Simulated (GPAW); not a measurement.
A computed Se K-edge spectrum of one site in a crystal of Mo and Se. Method: GPAW, LDA, full core hole (charged cell) in a small cell, dipole transitions, broadening that rises with energy.

Energy from the lowest empty level; intensity scaled to a mean of 1 over the first 20 eV:

```tsv
E (eV)	intensity
-2.0	0.05
-1.4	0.18
-0.8	0.52
-0.2	1.08
0.4	1.66
1.0	1.94
1.6	1.81
2.2	1.44
2.8	1.00
3.4	0.62
4.0	0.36
4.6	0.29
5.2	0.36
5.8	0.52
6.4	0.71
7.0	0.90
7.6	1.05
8.2	1.14
8.8	1.15
9.4	1.14
10.0	1.13
10.6	1.14
11.2	1.15
11.8	1.17
12.4	1.16
13.0	1.13
13.6	1.08
14.2	1.01
14.8	0.95
15.4	0.90
16.0	0.86
16.6	0.84
17.2	0.84
17.8	0.86
18.4	0.89
19.0	0.92
19.6	0.92
20.2	0.90
20.8	0.88
21.4	0.86
22.0	0.85
22.6	0.84
23.2	0.83
23.8	0.82
24.4	0.83
25.0	0.85
25.6	0.88
26.2	0.91
26.8	0.94
27.4	0.97
28.0	0.99
28.6	1.00
29.2	1.01
29.8	1.00
30.4	0.99
31.0	0.97
31.6	0.95
```

Question: Which coordination does this site have?

A K edge sees empty p states; the first features are Se p mixed into the empty d states of the Mo neighbours, and the broad ones above probably into the cations' higher empty bands. It is atom 2 of MoSe2 (R3m), with 3 Mo at 2.49 Å (pyramidal, site symmetry 3m). Its main maxima below 30 eV lie at 1.0 eV (1.94), 12.0 eV (1.17), 19.4 eV (0.92) and 29.2 eV (1.01). A near-edge spectrum doesn't fix the structure by itself; it is matched against candidates. The script folds with a Gaussian, whereas the core hole's own line is a Lorentzian, so the onset is too steep and the first peak too high. The crystal has 2 inequivalent Se sites and not all are shown here, while a measurement adds them all. The holes are only 5.7 Å apart, so the shape is probably not converged with cell size; no larger cell was run here. The structure is a published determination, not relaxed.

Measured cost of the runs behind these results (GPAW, LDA, MoSe2, cutoff 430 eV), all on 4 MPI ranks of Arm Neoverse V2, shared host:

| run | atoms | k-mesh | spectrum's k-mesh | empty bands | core hole | wall time |
| --- | --- | --- | --- | --- | --- | --- |
| SCF | 3 | 9×9×9 | – | – | – | 78 s |
| core-level spectrum | 9 | 4×4×3 | 5×5×4 | 126 | FCH | 2.6 min |

[Banner, clock and machine lines of the logs are left out without a mark of their own.]

[Logs are printed without paths, hosts, clocks, repeated set-up lines and the standing remarks that a program may print on its own settings, such as how far it seeks lower states.]

[Hosts, paths, dates, database ids (printed as entryN), source tags and the programs' standing remarks are cut or masked in the printed files.]

[Lists of maxima count a maximum above −3 eV only where it reaches 4 % of the highest in the window and stands out from its surroundings by 2 % of it (1.5 % where it reaches 55 %); shoulders and weaker maxima are passed over, and of the rest the first, up to two pre-edge ones and the few strongest are named.]
